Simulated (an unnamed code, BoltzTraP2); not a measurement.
# Carriers in NaCuO2, part 2 of 3

Aim: where do the bands of NaCuO2 have their extrema, how heavy are electrons and holes, and what Seebeck coefficient follows?

unnamed code; DFT PBEsol, scalar-relativistic, plane waves, PAW.

So far, gap on the ground-state mesh (eV): step 2 (a first look on a coarse mesh) 0.403; step 3 (relaxing cell and atoms, k-mesh 14×14×8, smearing width 0.02 eV) 0.461.

**4. Tighter thresholds**

The runs that follow take small differences, which need a base closer to rest than an ordinary relaxation gives.

input.yaml

```yaml
crystal:
  lattice:
    - [3.2420230808, -1.3681931201, -0.062169268]
    - [3.2420230808, 1.3681931201, -0.062169268]
    - [-3.2881021537, 0.0, 5.2715454016]
  atoms:
    - { symbol: Na, position: [0.5, 0.5, 0.5] }
    - { symbol: Cu, position: [0.0, 0.0, 0.0] }
    - { symbol: O, position: [0.6542360524, 0.6542360524, 0.2288082181] }
    - { symbol: O, position: [0.3457639476, 0.3457639476, 0.7711917819] }
kpoints:
  mp_grid: { grid: [14, 14, 8] }
hamiltonian:
  xc: pbesol
scf:
  occupations: { method: fixed }
output:
  forces: true
  stress: true
  eigenvalues: true
relax:
  adjacent_minimum: "off"
  f_tol: 0.001
  max_steps: 60
  cell: { stress_tol: 0.01 }
```

Started as:

```
$ dft run input.yaml --threads 2 --pin off --max-ram 5120MiB --backend cpu --events-out ev --progress --plain --runs-dir out
```

Numbers of over 12 decimals in the logs are rounded to 6 here.

The program printed:

```text
[...]
Crystal: 4 atoms, lattice volume = 46.207 Å³
Basis set: ecut = 420 eV, 899 PW (Γ), exchange–correlation on 48×48×90 points (8 copies of the dense FFT grid, shifted against one another)
Bands: 24, of which v1, the nominal top of the filled ones, is band 20 counted from 1 (19 counted from 0)
Symmetry: 4 space group operations
[...]
k-points: 429 of 1568
[...]
--- Relaxed structure (6 steps of the walk, 6 accepted, 3 SCFs on fresh bases) ---
[...]
cell:  # Å, volume = 46.2144 Å³
    - [3.242444, -1.368159, -0.063050]
    - [3.242444, 1.368159, -0.063050]
    - [-3.289938, 0, 5.272783]
  atoms:
    - { symbol: Na, position: [0.500000, 0.500000, 0.500000] }
    - { symbol: Cu, position: [0.0, 0.0, 0.0] }
    - { symbol: O, position: [0.654167, 0.654167, 0.228827] }
    - { symbol: O, position: [0.345833, 0.345833, 0.771173] }
[key lines of the parts left out:]
SCF converged after 6 iterations
Free energy (F): -9185.269864 eV
Fermi energy:    6.675774 eV
P = ⅓ Tr σ = 0.0003 GPa (0.003 kbar)
```

It took 2.1 min on 2 threads of Intel Xeon Platinum 8259CL at 2.50GHz (Skylake/Cascade Lake), shared host; peak memory 0.7 GiB.

Little changed from the start: no atom moved by 0.005 Å and no cell edge by 0.1 %.

This step gave:

- pressure: 2.98e-4 GPa
- gap on the ground-state mesh: 0.4616 eV
- direct gap on the ground-state mesh: 0.9273 eV

**5. Bands over the whole zone**

Transport needs the bands over the whole zone. They are solved at fixed density on 14×14×6 points, with empty bands.

input.yaml

```yaml
crystal:
  lattice:
    - [3.24244391, -1.3681591929, -0.0630504979]
    - [3.24244391, 1.3681591929, -0.0630504979]
    - [-3.2899381134, 0.0, 5.272783134]
  atoms:
    - { symbol: Na, position: [0.5, 0.5, 0.5] }
    - { symbol: Cu, position: [0.0, 0.0, 0.0] }
    - { symbol: O, position: [0.6541671724, 0.6541671724, 0.2288273262] }
    - { symbol: O, position: [0.3458328276, 0.3458328276, 0.7711726738] }
kpoints:
  mp_grid: { grid: [14, 14, 8] }
  band_path:
    path:
      - [[0.0, 0.0, 0.0], [0.31020196, -0.31020196, 0.0]]
      - [[-0.31020196, -0.68979804, 1.0], [-0.5, -0.5, 1.0], [0.0, 0.0, 0.0], [-0.5, -0.5, 0.5], [-0.27727616, -0.72272384, 0.5]]
      - [[0.27727616, -0.27727616, -0.5], [0.0, 0.0, -0.5], [0.0, 0.0, 0.0]]
      - [[0.0, -0.5, 0.0], [0.0, 0.0, 0.0], [0.0, -0.5, 0.5]]
    npoints: 8
hamiltonian:
  xc: pbesol
scf:
  occupations: { method: gaussian, width: 0.01 }
  n_extra_bands: 10
output:
  eigenvalues: true
  boltztrap: { nscf_kmesh: [14, 14, 6] }
checkpoint:
  read: start.run
  write: ck
  compress: false
  write_wavefunctions: false
  write_every: 100000
```

The program printed:

```text
Warning: checkpoint.read: basis.xc_grid differs: saved 2, current 1 (points along each axis for each point of the dense box; where the key is left out runs that use forces, runs that use the stress, dielectric runs by a finite field, finite-displacement phonons, runs of phonons.displacement_patterns under a GGA or a meta-GGA, phonons by method: dfpt, dielectric runs by the response, runs on support functions, runs on [...]
[...]
Crystal: 4 atoms, lattice volume = 46.214 Å³
Basis set: ecut = 420 eV, 899 PW (Γ)
Bands: 30, of which v1, the nominal top of the filled ones, is band 20 counted from 1 (19 counted from 0)
Symmetry: 4 space group operations
[...]
k-points: 429 of 1568
[...]
SCF iter   2: F=-9185.269909 eV  HF=-9185.269909 eV  |F-HF|=4.64e-10  |Δ(HF+E_count)|=   4.52e-9  Δρ=2.05e-6  dr2=1.09e-9  ethr=4.69e-12  ⟨swp⟩=4.4  Hψ=38178  notcnv=0
SCF 1 converged in 2 iterations: F = -9185.269909 eV  dr2 = 1.09e-9
[...]
NSCF: frozen V_eff on 76 k-points
[...]
SCF converged after 2 iterations
Free energy (F): -9185.269909 eV
[...]
Internal energy: -9185.269909 eV  (E = F + TS)
E sigma→0 (E₀):  -9185.269909 eV
Fermi energy:    6.906481 eV
[...]
--- Band table (eV; the first three rows and the last of 429) ---
  k-point 0: bands = [... 16 lower, 4.7534, 5.1458, 5.6341, 6.6058, 8.5477, 10.5770, 14.7361, 16.5196, ... 6 higher]
  k-point 1: bands = [... 16 lower, 4.7806, 5.1324, 5.5000, 6.6200, 8.5627, 10.7400, 14.4441, 16.8426, ... 6 higher]
  k-point 2: bands = [... 16 lower, 4.7852, 5.0999, 5.2358, 6.6464, 8.5988, 11.1559, 13.8707, 17.4683, ... 6 higher]
  k-point 428: bands = [... 16 lower, 5.0286, 5.4777, 5.4839, 6.2823, 8.5283, 13.1502, 14.9262, 15.6230, ... 6 higher]
```

It took 17 s on 2 threads; peak memory 0.69 GiB.

Electronic bands along the path, in eV, zero at the Fermi level of the run; v1 is the highest filled band, c1 the lowest empty one:

```tsv
point	v4	v3	v2	v1	c1	c2
Γ	-2.15	-1.76	-1.27	-0.30	1.64	3.67
halfway	-2.41	-1.98	-0.95	-0.56	1.02	6.16
C	-2.20	-1.81	-1.28	-0.82	0.72	6.91
jump to C2	-2.20	-1.81	-1.28	-0.82	0.72	6.91
halfway	-1.86	-1.77	-1.46	-0.78	0.72	6.44
Y2	-2.14	-1.94	-1.41	-0.60	1.69	6.22
halfway	-1.94	-1.85	-1.48	-0.51	1.67	5.34
Γ	-2.15	-1.76	-1.27	-0.30	1.64	3.67
halfway	-1.82	-1.74	-1.30	-0.51	1.63	5.00
M2	-1.88	-1.43	-1.42	-0.62	1.62	6.24
halfway	-1.78	-1.69	-1.65	-0.82	0.92	6.51
D	-2.58	-1.93	-1.30	-0.58	1.08	7.08
jump to D2	-2.58	-1.93	-1.30	-0.58	1.08	7.08
halfway	-2.19	-1.56	-0.78	-0.75	0.23	6.49
A	-2.14	-1.88	-1.85	-0.23	1.74	5.09
halfway	-2.12	-1.81	-1.67	-0.26	1.69	4.25
Γ	-2.15	-1.76	-1.27	-0.30	1.64	3.67
jump to L2	-2.73	-1.86	-1.50	-0.29	1.00	6.66
halfway	-2.08	-1.75	-0.93	-0.78	0.83	5.75
Γ	-2.15	-1.76	-1.27	-0.30	1.64	3.67
halfway	-2.04	-1.82	-0.92	-0.76	0.89	5.66
V2	-2.73	-1.88	-1.48	-0.29	1.05	6.47
```

The path shows an indirect gap of 0.46 eV (valence top at A, conduction bottom between D2 and A). The least direct gap is 0.90 eV.

**6. Search between mesh points**

An extremum need not lie on a mesh point. Small steps around each candidate give slope and curvature, and a Newton step moves towards the true extremum.

input.yaml, the sections that differ from step 5:

```yaml
kpoints:
  mp_grid: { grid: [14, 14, 8] }
output:
  eigenvalues: true
  eigenstates:
    kpoints:
      - [0.142857143, -0.142857143, -0.5]
      - [0.190238247, -0.095476039, -0.548075126]
      - [0.12286454, -0.12286454, -0.5]
      - [0.1419358, -0.143778486, -0.422950005]
      - [0.162223738, -0.095216738, -0.533994248]
      - [0.190497548, -0.123490548, -0.533994248]
      - [0.175709155, -0.110005131, -0.479511674]
      - [0.177012131, -0.108702155, -0.588476822]
      [... 49 more points cut here ...]
# crystal, hamiltonian, scf, checkpoint: as in step 5
```

The program printed:

```text
[...]
Crystal: 4 atoms, lattice volume = 46.214 Å³
Basis set: ecut = 420 eV, 899 PW (Γ)
Bands: 30, of which v1, the nominal top of the filled ones, is band 20 counted from 1 (19 counted from 0)
Symmetry: 4 space group operations
[...]
k-points: 429 of 1568
[...]
SCF iter   2: F=-9185.269909 eV  HF=-9185.269909 eV  |F-HF|=4.64e-10  |Δ(HF+E_count)|=   4.52e-9  Δρ=2.05e-6  dr2=1.09e-9  ethr=4.69e-12  ⟨swp⟩=4.4  Hψ=38178  notcnv=0
SCF 1 converged in 2 iterations: F = -9185.269909 eV  dr2 = 1.09e-9
[...]
SCF converged after 2 iterations
Free energy (F): -9185.269909 eV
[...]
Internal energy: -9185.269909 eV  (E = F + TS)
E sigma→0 (E₀):  -9185.269909 eV
Fermi energy:    6.906481 eV
[...]
--- Band table (eV; the first three rows and the last of 429) ---
  k-point 0: bands = [... 16 lower, 4.7534, 5.1458, 5.6341, 6.6058, 8.5477, 10.5770, 14.7361, 16.5196, ... 6 higher]
  k-point 1: bands = [... 16 lower, 4.7806, 5.1324, 5.5000, 6.6200, 8.5627, 10.7400, 14.4441, 16.8426, ... 6 higher]
  k-point 2: bands = [... 16 lower, 4.7852, 5.0999, 5.2358, 6.6464, 8.5988, 11.1559, 13.8707, 17.4683, ... 6 higher]
  k-point 428: bands = [... 16 lower, 5.0286, 5.4777, 5.4839, 6.2823, 8.5283, 13.1502, 14.9262, 15.6230, ... 6 higher]
```

The job ended after 10 s (2 threads; peak memory 0.7 GiB).

**7. Locating the extrema**

input.yaml, the sections that differ from step 6:

```yaml
output:
  eigenvalues: true
  eigenstates:
    kpoints:
      - [0.138332446, -0.138332446, -0.5]
      - [0.154126148, -0.122538745, -0.516025042]
      - [0.131668245, -0.131668245, -0.5]
      - [0.138025332, -0.13863956, -0.474316668]
      - [0.144787978, -0.122452311, -0.511331416]
      - [0.154212581, -0.131876914, -0.511331416]
      - [0.149283117, -0.127381775, -0.493170558]
      - [0.149717442, -0.12694745, -0.529492274]
      [... 49 more points cut here ...]
# crystal, kpoints, hamiltonian, scf, checkpoint: as in step 6
```

The program printed:

```text
[...]
Crystal: 4 atoms, lattice volume = 46.214 Å³
Basis set: ecut = 420 eV, 899 PW (Γ)
Bands: 30, of which v1, the nominal top of the filled ones, is band 20 counted from 1 (19 counted from 0)
Symmetry: 4 space group operations
[...]
k-points: 429 of 1568
[...]
--- Band table (eV; the first three rows and the last of 429) ---
  k-point 0: bands = [... 16 lower, 4.7534, 5.1458, 5.6341, 6.6058, 8.5477, 10.5770, 14.7361, 16.5196, ... 6 higher]
  k-point 1: bands = [... 16 lower, 4.7806, 5.1324, 5.5000, 6.6200, 8.5627, 10.7400, 14.4441, 16.8426, ... 6 higher]
  k-point 2: bands = [... 16 lower, 4.7852, 5.0999, 5.2358, 6.6464, 8.5988, 11.1559, 13.8707, 17.4683, ... 6 higher]
  k-point 428: bands = [... 16 lower, 5.0286, 5.4777, 5.4839, 6.2823, 8.5283, 13.1502, 14.9262, 15.6230, ... 6 higher]
[key lines of the parts left out:]
SCF converged after 2 iterations
Free energy (F): -9185.269909 eV
Fermi energy:    6.906481 eV
```

Run time: 12 s. Hardware: 2 threads; peak memory 0.7 GiB.

**8. Effective masses**

Central differences along 13 directions give the curvature at each extremum. Two step lengths are used, which the caption names.

input.yaml, the sections that differ from step 7:

```yaml
output:
  eigenvalues: true
  eigenstates:
    kpoints:
      - [0.137834844, -0.137834844, -0.5]
      - [0.141963252, -0.133706437, -0.504188879]
      - [0.13609285, -0.13609285, -0.5]
      - [0.137754566, -0.137915123, -0.493286484]
      - [0.139522293, -0.133683843, -0.502961985]
      - [0.141985846, -0.136147395, -0.502961985]
      - [0.140697304, -0.134972385, -0.498214812]
      - [0.140810835, -0.134858854, -0.507709158]
      [... 257 more points cut here ...]
# crystal, kpoints, hamiltonian, scf, checkpoint: as in step 7
```

The program printed:

```text
[...]
Crystal: 4 atoms, lattice volume = 46.214 Å³
Basis set: ecut = 420 eV, 899 PW (Γ)
Bands: 30, of which v1, the nominal top of the filled ones, is band 20 counted from 1 (19 counted from 0)
Symmetry: 4 space group operations
[...]
k-points: 429 of 1568
[...]
SCF iter   2: F=-9185.269909 eV  HF=-9185.269909 eV  |F-HF|=4.64e-10  |Δ(HF+E_count)|=   4.52e-9  Δρ=2.05e-6  dr2=1.09e-9  ethr=4.69e-12  ⟨swp⟩=4.4  Hψ=38178  notcnv=0
SCF 1 converged in 2 iterations: F = -9185.269909 eV  dr2 = 1.09e-9
[...]
SCF converged after 2 iterations
Free energy (F): -9185.269909 eV
[...]
Internal energy: -9185.269909 eV  (E = F + TS)
E sigma→0 (E₀):  -9185.269909 eV
Fermi energy:    6.906481 eV
[...]
--- Band table (eV; the first three rows and the last of 429) ---
  k-point 0: bands = [... 16 lower, 4.7534, 5.1458, 5.6341, 6.6058, 8.5477, 10.5770, 14.7361, 16.5196, ... 6 higher]
  k-point 1: bands = [... 16 lower, 4.7806, 5.1324, 5.5000, 6.6200, 8.5627, 10.7400, 14.4441, 16.8426, ... 6 higher]
  k-point 2: bands = [... 16 lower, 4.7852, 5.0999, 5.2358, 6.6464, 8.5988, 11.1559, 13.8707, 17.4683, ... 6 higher]
  k-point 428: bands = [... 16 lower, 5.0286, 5.4777, 5.4839, 6.2823, 8.5283, 13.1502, 14.9262, 15.6230, ... 6 higher]
```

It took 18 s on 2 threads; peak memory 0.69 GiB.

Numbers from this step:

```yaml
gap: 0.4571 eV
least_direct_gap_at_the_extrema: 0.9666 eV
```

Principal masses from central differences at 0.008 and 0.03 1/Å; none where several bands meet, where no mass tensor could be fitted or where the gap at the point is too small for a parabola; further search points (duplicates, points on the flank of a listed extremum, points without a mass tensor) are left out. Band extrema:

```tsv
band	point	k1	k2	k3	valleys in the zone	degeneracy	E - E_VBM (eV)	direct gap there (eV)	m1 (m_e)	m2 (m_e)	m3 (m_e)	DOS mass of one valley (m_e)	conductivity mass (m_e)	non-parabolicity (1/eV)
conduction	(0.14,-0.14,-0.5)	0.1378	-0.1378	-0.5	2	1	0.4571	0.9666	0.457	0.698	3.45	1.03	0.768	-
conduction	(-0.09,0.19,0.44)	-0.092	0.1889	0.4407	4	1	0.4675	0.9892	0.471	0.712	4.33	1.13	0.798	-
valence	A	0	0	-0.5	1	1	0	1.973	1.72	2.86	13.4	4.04	2.99	-
valence	L_2	0	-0.5	0	2	1	-0.0558	1.292	-	-	-	-	-	-
```

Cartesian directions of the cell. Directional masses, by row:

```tsv
band	point	branch from the edge	offset from the edge (eV)	m along 100 (m_e)	m along 010 (m_e)	m along 001 (m_e)	m along 110 (m_e)	m along 101 (m_e)	m along 011 (m_e)	m along 111 (m_e)
conduction	(0.14,-0.14,-0.5)	1	0	3.47	0.465	0.706	0.791	1.03	0.553	0.718
conduction	(-0.09,0.19,0.44)	1	0	4.2	0.467	0.71	0.881	1.07	0.579	0.776
valence	A	1	0	1.78	2.86	10.8	2.19	2.37	4.52	2.52
valence	L_2	1	0	4	1.07	-	5.92	15	1.99	11.1
```

The refined gap is 0.457 eV, 5 meV under the value on the ground-state mesh, which misses an extremum.

(Continued in part 3 of 3.)

[Launcher and loader lines and one remark on files are left out of these logs.]

[Logs are printed without paths, hosts, clocks, repeated set-up lines and the standing remarks that a program may print on its own settings, such as how far it seeks lower states.]

[Hosts, paths, dates, database ids (printed as entryN), source tags and the programs' standing remarks are cut or masked in the printed files.]
